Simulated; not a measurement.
## CsCaF3 (Pm-3m):Ca_Cs, thermodynamic levels from a 60-atom cell

Charge states of Ca_Cs in CsCaF3 (Pm-3m), set against the band edges. Model: a cell of 60 host atoms with 1 Cs taken out and 1 Ca put in.

Method: place-levels on PBEsol runs: charge-transition levels and formation energies with image-charge correction and potential alignment at the atomic sites.

## Step 1: Set-up

The cell holds 60 atoms: 11 Cs, 13 Ca and 36 F. Cell: a = 10.048 Å, b = 12.710 Å, c = 8.987 Å, α = 90.0°, β = 90.0°, γ = 108.4°. It derives from CsCaF3 (space group Pm-3m). Nearest the centre at fractional (0.667, 0.667, 0.500): Ca48 at 0.00 Å, F42 at 3.18 Å, F57 at 3.18 Å, F58 at 3.18 Å, F39 at 3.18 Å, F54 at 3.18 Å, F30 at 3.18 Å, F38 at 3.18 Å.

The host's dielectric constants go in as inputs: 2.41 for the electrons alone, 9.75 with the ions, from a response run on this crystal (DFPT, PBEsol) at that run's own cell.

The cell's shortest repeat is 9.0 Å.

## Step 2: Charge states

A transition level is the Fermi level at which two charge states cost the same, so each charge needs its own total energy, at its own relaxed structure.

Random displacements of about 0.05 Å break the site symmetry at the start, so that the relaxation can reach a distorted minimum if there is one. Forces are taken at one point at (¼, ¼, ¼). The cell holds 1 electron fewer than the neutral one, with a uniform background that keeps it neutral on the whole.

The sampling was tested on the host first: at the k-points planned (1x1x1 shifted 0.25 0.25 0.25) its energy lies 0.000 eV an atom from the dense-mesh value, under the bound of 0.02 eV set for this test; that bounds the host's error, not the defect's.

One of the inputs; charge, spin and start change from state to state.

Input file qp1.relax/input.yaml:

```yaml
crystal:
  lattice:
    - [8.98746522, 4.49373261, 0.0]
    - [-8.98746522, 8.98746522, 0.0]
    - [0.0, 0.0, 8.98746522]
  atoms:
    - { symbol: Cs, position: [0.0, 0.0, 0.0] }
    - { symbol: Cs, position: [0.33333333, 0.33333333, 0.0] }
[... 3 atom lines left out ...]
    - { symbol: Ca, position: [0.66666667, 0.41666667, 0.25] }
[... 14 atom lines left out ...]
    - { symbol: Ca, position: [0.66666667, 0.41666667, 0.75] }
[... 8 atom lines left out ...]
    - { symbol: F, position: [0.66666667, 0.41666667, 0.5] }
[... 3 atom lines left out ...]
    - { symbol: Ca, position: [0.0, 0.75, 0.25] }
    - { symbol: Ca, position: [0.33333333, 0.58333333, 0.25] }
    - { symbol: Ca, position: [0.66666667, 0.91666667, 0.25] }
[... 1 atom line left out ...]
    - { symbol: F, position: [0.5, 0.5, 0.25] }
    - { symbol: F, position: [0.83333333, 0.83333333, 0.25] }
[... 1 atom line left out ...]
    - { symbol: F, position: [0.5, 0.75, 0.25] }
    - { symbol: F, position: [0.83333333, 0.58333333, 0.25] }
[... 5 atom lines left out ...]
    - { symbol: Ca, position: [0.66666667, 0.66666667, 0.5] }
    - { symbol: Ca, position: [0.0, 0.75, 0.75] }
[... 1 atom line left out ...]
    - { symbol: Ca, position: [0.66666667, 0.91666667, 0.75] }
[... 1 atom line left out ...]
    - { symbol: F, position: [0.5, 0.5, 0.75] }
    - { symbol: F, position: [0.83333333, 0.83333333, 0.75] }
[... 1 atom line left out ...]
    - { symbol: F, position: [0.5, 0.75, 0.75] }
    - { symbol: F, position: [0.83333333, 0.58333333, 0.75] }
    - { symbol: F, position: [0.0, 0.75, 0.5] }
    - { symbol: F, position: [0.33333333, 0.58333333, 0.5] }
    - { symbol: F, position: [0.66666667, 0.91666667, 0.5] }
  host:
    repeats: [1, 2, 2]
    atoms:
      - { symbol: Cs, position: [0.0, 0.0, 0.0] }
      - { symbol: Cs, position: [0.33333333, 0.66666667, 0.0] }
      # ... 13 more atoms of the perfect host
total_charge: 1
basis:
  ecutwfc: 420
  xc_grid: 2
hamiltonian:
  xc: pbesol
kpoints:
  mp_grid: { grid: [1, 1, 1], shift: [0.25, 0.25, 0.25] }
scf:
  occupations: { method: fixed }
  max_iter: 100
output:
  forces: true
  charged_corrections:
    epsilon: 2.41
    static_epsilon: 9.75
    defect_position: [0.666667, 0.666667, 0.5]
relax:
  f_tol: 0.02
  max_steps: 80
  random_displacement: { amplitude: 0.05, seed: 3599 }
checkpoint:
  write: "../qp1.relax.run"
  compress: false
  write_wavefunctions: true
  write_every: 100000
```

Started as:

```sh
> dft run input.yaml --threads 4 --pin off --max-ram 7536MiB --backend cpu --events-out ev --progress --plain --runs-dir out
```

Defect states can disperse in a cell of this size, so the energy is taken again at a 2×2×2 shifted mesh, on the relaxed structure.

The run of this state that the levels use, under PBEsol:

Input file qp1.point/input.yaml:

```yaml
crystal:
  checkpoint: "../qp1.relax.run"
  host: checkpoint
total_charge: 1
basis:
  ecutwfc: 420
  xc_grid: 2
hamiltonian:
  xc: pbesol
kpoints:
  mp_grid: { grid: [2, 2, 2], shift: [0.5, 0.5, 0.5] }
scf:
  occupations: { method: fermi_dirac, width: 0.01 }
  max_iter: 100
output:
  forces: true
  eigenvalues: true
  charged_corrections:
    epsilon: 2.41
    static_epsilon: 9.75
    defect_position: [0.666667, 0.666667, 0.5]
  eigenstates: { localisation: true }
  populations: true
  band_densities: [{ bands: [v1, v1] }, { bands: [c1, c1] }]
  write_density: true
  write_potential: true
  volumetric_format: npy
  elf: true
checkpoint:
  read: "../qp1.relax.run"
  write: "../qp1.point.run"
  compress: false
  write_wavefunctions: false
  write_every: 100000
```

Relaxations under PBEsol at one point at (¼, ¼, ¼); times on 4 threads of Arm Neoverse V2, shared host:

```
charge  moment (μB)  occupations    outcome  steps  largest displacement against the far atoms (Å)     time
     0            1        fixed  converged     12                                            0.91  5.8 min
    +1            0        fixed  converged     10                                            0.89  2.2 min
```

Single points under PBEsol at a 2×2×2 shifted mesh; times on 4 threads of Arm Neoverse V2, shared host:

| charge | moment (μB) | occupations | outcome | time |
| --- | --- | --- | --- | --- |
| 0 | 1 | fermi-dirac | converged | 3.6 min |
| +1 | 0 | fermi-dirac | converged | 90 s |

Distances (Å) from Ca48 to the nearest atoms after relaxation with PBEsol:

```csv
charge,moment (μB),1.,2.,3.,4.,5.,6.
0,1,F 2.27,F 2.27,F 2.28,F 2.29,F 3.41,F 3.41
+1,0,F 2.26,F 2.35,F 2.36,F 2.37,F 2.39,F 2.40
```

## Step 3: Placing the levels, PBEsol

A charged cell interacts with its images and the background, and its potential has another zero than the host's. place-levels removes the first by a point-charge model, screened by the static dielectric constant since the ions have relaxed around the charge, and the second by comparing potentials at atoms far from the defect.

The host is a run of the defect-free crystal in the same cutoffs, grids and k-points, so that basis and sampling errors cancel in part in the differences. Its band edges come from a run of the primitive cell that searches the zone for them. The host is run in a cell of 15 atoms on a matching mesh. Chemical potentials are energies per atom of Cs (bcc) and Ca (fcc), run with the same functional and cutoff.

Input file levels.point.yaml:

```yaml
host:
  run: host.point.run
  levels_from: { run: edges.point.run }
states: [q0_M1.point.run, qp1.point.run]
geometry_from:
  q0_M1.point.run: q0_M1.relax.run
  qp1.point.run: qp1.relax.run
chemical_potentials:
  Cs:
    energy: -5585.796162
    dataset: <sha256 of the dataset>
  Ca:
    energy: -1793.730512
    dataset: <sha256 of the dataset>
epsilon: 2.41
static_epsilon: 9.75
vertical:
  - { from: qp1.point.run, to: qp1.point_neutral.run }
```

Started as:

```sh
> dft place-levels levels.point.yaml -- --threads 4 --pin off --max-ram 7536MiB
```

Numbers of over 12 decimals in the logs are rounded to 6 here.

What it wrote:

```text
[... repeated set-up lines and file paths are left out, and long positions are rounded to six places ...]
(+1/0) 6.481 eV above the valence edge, 0.615 eV under the conduction edge
formation energy of charge +1: -4.940 eV with the Fermi level at the valence edge
formation energy of charge 0: +1.541 eV with the Fermi level at the valence edge
vertical +1 to 0: no energy, since no alignment is typed
  the change from vertical[0].from (qp1.point.run) to vertical[0].to (qp1.point_neutral.run): by its potential at epsilon 2.41 it stands at 0.646 0.673 0.505, with an rms radius of about 3.8 Å (2.1 2.4 2.1 Å across the planes of the cell's vectors); [...]
  edges by pbesol of host.levels_from (edges.point.run), its mesh sampled to repeats of 26.96 Å (the valence edge +0.030 eV and the conduction edge -0.477 eV from those of the host's own run), gap 7.096 eV; the host is sampled to repeats of 26.96 Å
  the defect's cells are sampled to repeats of 26.96 Å, like sampling
  charge +1: -113694.1033 eV with its correction of +0.059 eV, at epsilon 9.75, aligned at sites: -0.1408 eV, mean over 39 atomic sites at or beyond 4.49 Å from the defect at [0.6667, 0.6667, 0.5000], with +0.000000 for the charge's moments and without [...]
  charge 0: +0.000 eV for its dipole among its images, +0.072 omitted
  of states[1] (qp1.point.run): it parts from the run at its places by a charge that spreads by about 2.1 Å along one vector (1.6 Å or more is wide), by its potential at epsilon 2.41, taken for that of held ions (one typed too small widens it), where the cell [...]
  of states[0] (q0_M1.point.run): the far atoms show a dipole or second moment of the defect's charge, for which the correction takes or leaves out 0.072 eV: further moments aren't read, and the relaxed atoms' own pattern can pass for one, so compare a larger [...]
  of vertical[0].from (qp1.point.run): its displacements don't fall off away from the defect: farther atoms stand 0.07 Å off the host's places. [...]
  of vertical[0].to (qp1.point_neutral.run): its displacements don't fall off away from the defect: farther atoms stand 0.07 Å off the host's places. [...]
```

Run time: 0.18 s. Hardware: 4 threads of Arm Neoverse V2, shared host.

Under PBEsol the gap is 7.10 eV, (+1/0) 6.48 eV.

Levels between the charges placed, in eV above the valence top:

```csv
,gap (eV),(+1/0)
PBEsol,7.10,6.48
```

Corrections by state:

```
charge  moment (μB)  image terms and alignment (eV)  band filling (eV)  ε used  over the lowest of its charge, as the program ranks them, band filling apart (eV)
    +1          0.0                           0.059                  -    9.75                                                                              0.000
     0          1.0                           0.000                  -       -                                                                              0.000
```

The charged structures listed were also run neutral, and place-levels reads from each pair, by the potential or the spins, how wide the charge is by which they differ; that can be the carrier of either run.

| charge | rms radius (Å) | spread where it is widest against the cell (Å) | wide from (Å) | reading |
| --- | --- | --- | --- | --- |
| +1 | 3.8 | 2.05 | 1.56 | wide |

The neutral runs of these pairs need not share the spin of the lowest neutral state, and very wide values only mean spread over the cell.

From the program's caveats on the states, each cut to its opening words:

- charge +1: it parts from the run at its places by a charge that spreads by about 2.1 Å along one vector (1.6 Å or more is wide), by its potential at epsilon 2.41, taken [...]
- charge +1: the far atoms show a dipole or second moment of the defect's charge, for which the correction takes or leaves out 0.054 eV: further moments aren't read, and [...]
- charge +1: its displacements don't fall off away from the defect: farther atoms stand 0.07 Å off the host's places
- charge 0 (1 μB): the far atoms show a dipole or second moment of the defect's charge, for which the correction takes or leaves out 0.072 eV: further moments aren't read, and [...]

Chemical potentials of the elements' reference phases, run alike. Formation energies (elemental references), with the Fermi level at the valence top and at the conduction bottom (gap 7.10 eV):

| charge | at valence top (eV) | at conduction bottom (eV) | correction included (eV) |
| --- | --- | --- | --- |
| +1 | -4.94 | 2.16 | 0.06 |
| 0 | 1.54 | 1.54 | 0.00 |

| Fermi level (eV) | lowest formation energy (eV) |
| --- | --- |
| 0.00 | -4.94 |
| 0.64 | -4.30 |
| 1.29 | -3.65 |
| 1.93 | -3.01 |
| 2.58 | -2.36 |
| 3.22 | -1.72 |
| 3.87 | -1.07 |
| 4.52 | -0.42 |
| 5.16 | 0.22 |
| 5.81 | 0.87 |
| 6.45 | 1.51 |
| 7.10 | 1.54 |

## Step 4: The same at the relaxations' own k-points

The relaxations' own energies give the levels at their sampling, for comparison.

Input file levels.relax_mesh.yaml:

```yaml
host:
  run: host.relax.run
  levels_from: { run: edges.relax.run }
states: [q0_M1.relax.run, qp1.relax.run]
chemical_potentials:
  Cs:
    energy: -5585.796162
    dataset: <sha256 of the dataset>
  Ca:
    energy: -1793.730512
    dataset: <sha256 of the dataset>
```

Started as:

```sh
> dft place-levels levels.relax_mesh.yaml -- --threads 4 --pin off --max-ram 7536MiB
```

What it wrote:

```text
(+1/0) 6.491 eV above the valence edge, 0.605 eV under the conduction edge
formation energy of charge +1: -4.938 eV with the Fermi level at the valence edge
formation energy of charge 0: +1.553 eV with the Fermi level at the valence edge
  edges by pbesol of host.levels_from (edges.relax.run), its mesh sampled to repeats of 26.96 Å (the valence edge +0.031 eV and the conduction edge -0.659 eV from those of the host's own run), gap 7.096 eV; the host is sampled to repeats of 13.48 Å
[... the lines on each state left out ...]
```

The job ended after 0.08 s (4 threads).

Levels between neighbouring charges, in eV above the valence top:

```csv
,gap (eV),(+1/0)
"one point at (¼, ¼, ¼)",7.10,6.49
a 2×2×2 shifted mesh,7.10,6.48
```

Going from one point at (¼, ¼, ¼) to a 2×2×2 shifted mesh moves the levels that carry no band-filling term by up to 0.01 eV and formation energies against the elements by up to 0.01 eV.

## Step 5: place-levels, r2SCAN

r2SCAN on the same structure is run to see how far the result rests on the functional, though not on the errors that semilocal functionals share; the sampling changes too, to one point at (¼, ¼, ¼), so differences hold both changes.

Input file qp1.r2scan/input.yaml:

```yaml
crystal:
  checkpoint: "../qp1.relax.run"
  host: checkpoint
total_charge: 1
basis:
  ecutwfc: 500
  xc_grid: 2
hamiltonian:
  xc: r2scan
kpoints:
  mp_grid: { grid: [1, 1, 1], shift: [0.25, 0.25, 0.25] }
scf:
  occupations: { method: fermi_dirac, width: 0.01 }
  max_iter: 100
output:
  forces: true
  eigenvalues: true
  charged_corrections:
    epsilon: 2.41
    static_epsilon: 9.75
    defect_position: [0.666667, 0.666667, 0.5]
checkpoint:
  write: "../qp1.r2scan.run"
  compress: false
  write_wavefunctions: false
  write_every: 100000
```

Wall time 35 s (4 threads); peak memory 2.6 GiB; 2.3 min of CPU time.

Input file levels.r2scan.yaml:

```yaml
host:
  run: host.r2scan.run
  levels_from: { run: edges.r2scan.run }
states: [q0_M1.r2scan.run, qp1.r2scan.run]
geometry_from:
  q0_M1.r2scan.run: q0_M1.relax.run
  qp1.r2scan.run: qp1.relax.run
chemical_potentials:
  Cs:
    energy: -5685.927204
    dataset: <sha256 of the dataset>
  Ca:
    energy: -1821.672321
    dataset: <sha256 of the dataset>
```

Started as:

```sh
> dft place-levels levels.r2scan.yaml -- --threads 4 --pin off --max-ram 7536MiB
```

What it wrote:

```text
(+1/0) 7.096 eV above the valence edge, 1.061 eV under the conduction edge
formation energy of charge +1: -5.393 eV with the Fermi level at the valence edge
formation energy of charge 0: +1.703 eV with the Fermi level at the valence edge
  edges by r2scan of host.levels_from (edges.r2scan.run), its mesh sampled to repeats of 26.96 Å (the valence edge +0.028 eV and the conduction edge -0.641 eV from those of the host's own run), gap 8.158 eV; the host is sampled to repeats of 13.48 Å
[... the lines on each state left out ...]
```

Elapsed: 0.12 s, on 4 threads.

Under r2SCAN the gap is 8.16 eV, (+1/0) 7.10 eV.

## Step 6: The ladder

Levels between neighbouring charges, in eV above each run's own valence top:

```
                                        gap (eV)  (+1/0)  CPU time a state at this stage (restarts are quicker than cold starts)
            PBEsol, 2×2×2 shifted mesh      7.10    6.48                                                                 9.6 min
r2SCAN on PBEsol structures, (¼, ¼, ¼)      8.16    7.10                                                                 5.3 min
```

## Step 7: Results

- gap of the host: 7.10 eV (PBEsol)
- level (plus 1/0): 6.48 eV above the valence top
- lowest of the charges placed, just above the valence top (0.02 eV): +1
- lowest of the charges placed, just below the conduction bottom (0.02 eV): 0
- lowest formation energy at mid-gap of the charges run, elemental references: -1.39 eV

Of the charges placed (0 and +1), the lowest changes at 6.48 eV (+1/0) above the valence top, in a gap of 7.10 eV. Charges above +1 and below 0 were not placed, so these runs say nothing of levels that involve them. States placed: +1 at 0 μB; 0 at 1 μB. Other spin states or structures, where not listed, weren't placed. At charge 0 and +1 the atom put in ends up to 0.9 Å from its starting place, so the name tells the start alone and the levels can join different sites. Going from one point at (¼, ¼, ¼) to a 2×2×2 shifted mesh moves the levels that carry no band-filling term by up to 0.01 eV and formation energies against the elements by up to 0.01 eV. What this leaves open: the images are only 9.0 Å apart; PBEsol makes the gap too small and tends to spread out bound carriers; where a gas molecule sets a chemical potential or the host's formation energy, its binding is uncorrected; spin–orbit coupling, which can matter with heavy atoms, is left out.

[Logs are printed without paths, hosts, clocks, repeated set-up lines and the standing remarks that a program may print on its own settings, such as how far it seeks lower states.]

[Hosts, paths, dates, database ids (printed as entryN), source tags and the programs' standing remarks are cut or masked in the printed files.]

[Where a table of states has a column of steps, it counts the stored structures, which are thinned; the runs took as many ionic steps or more.]

[A defect's name tells the site on which it was built; relaxed atoms can leave that site.]

[For some hosts the program warned that the k-mesh of the response run may be too coarse for force constants and the static dielectric constant; such warnings are not shown here.]
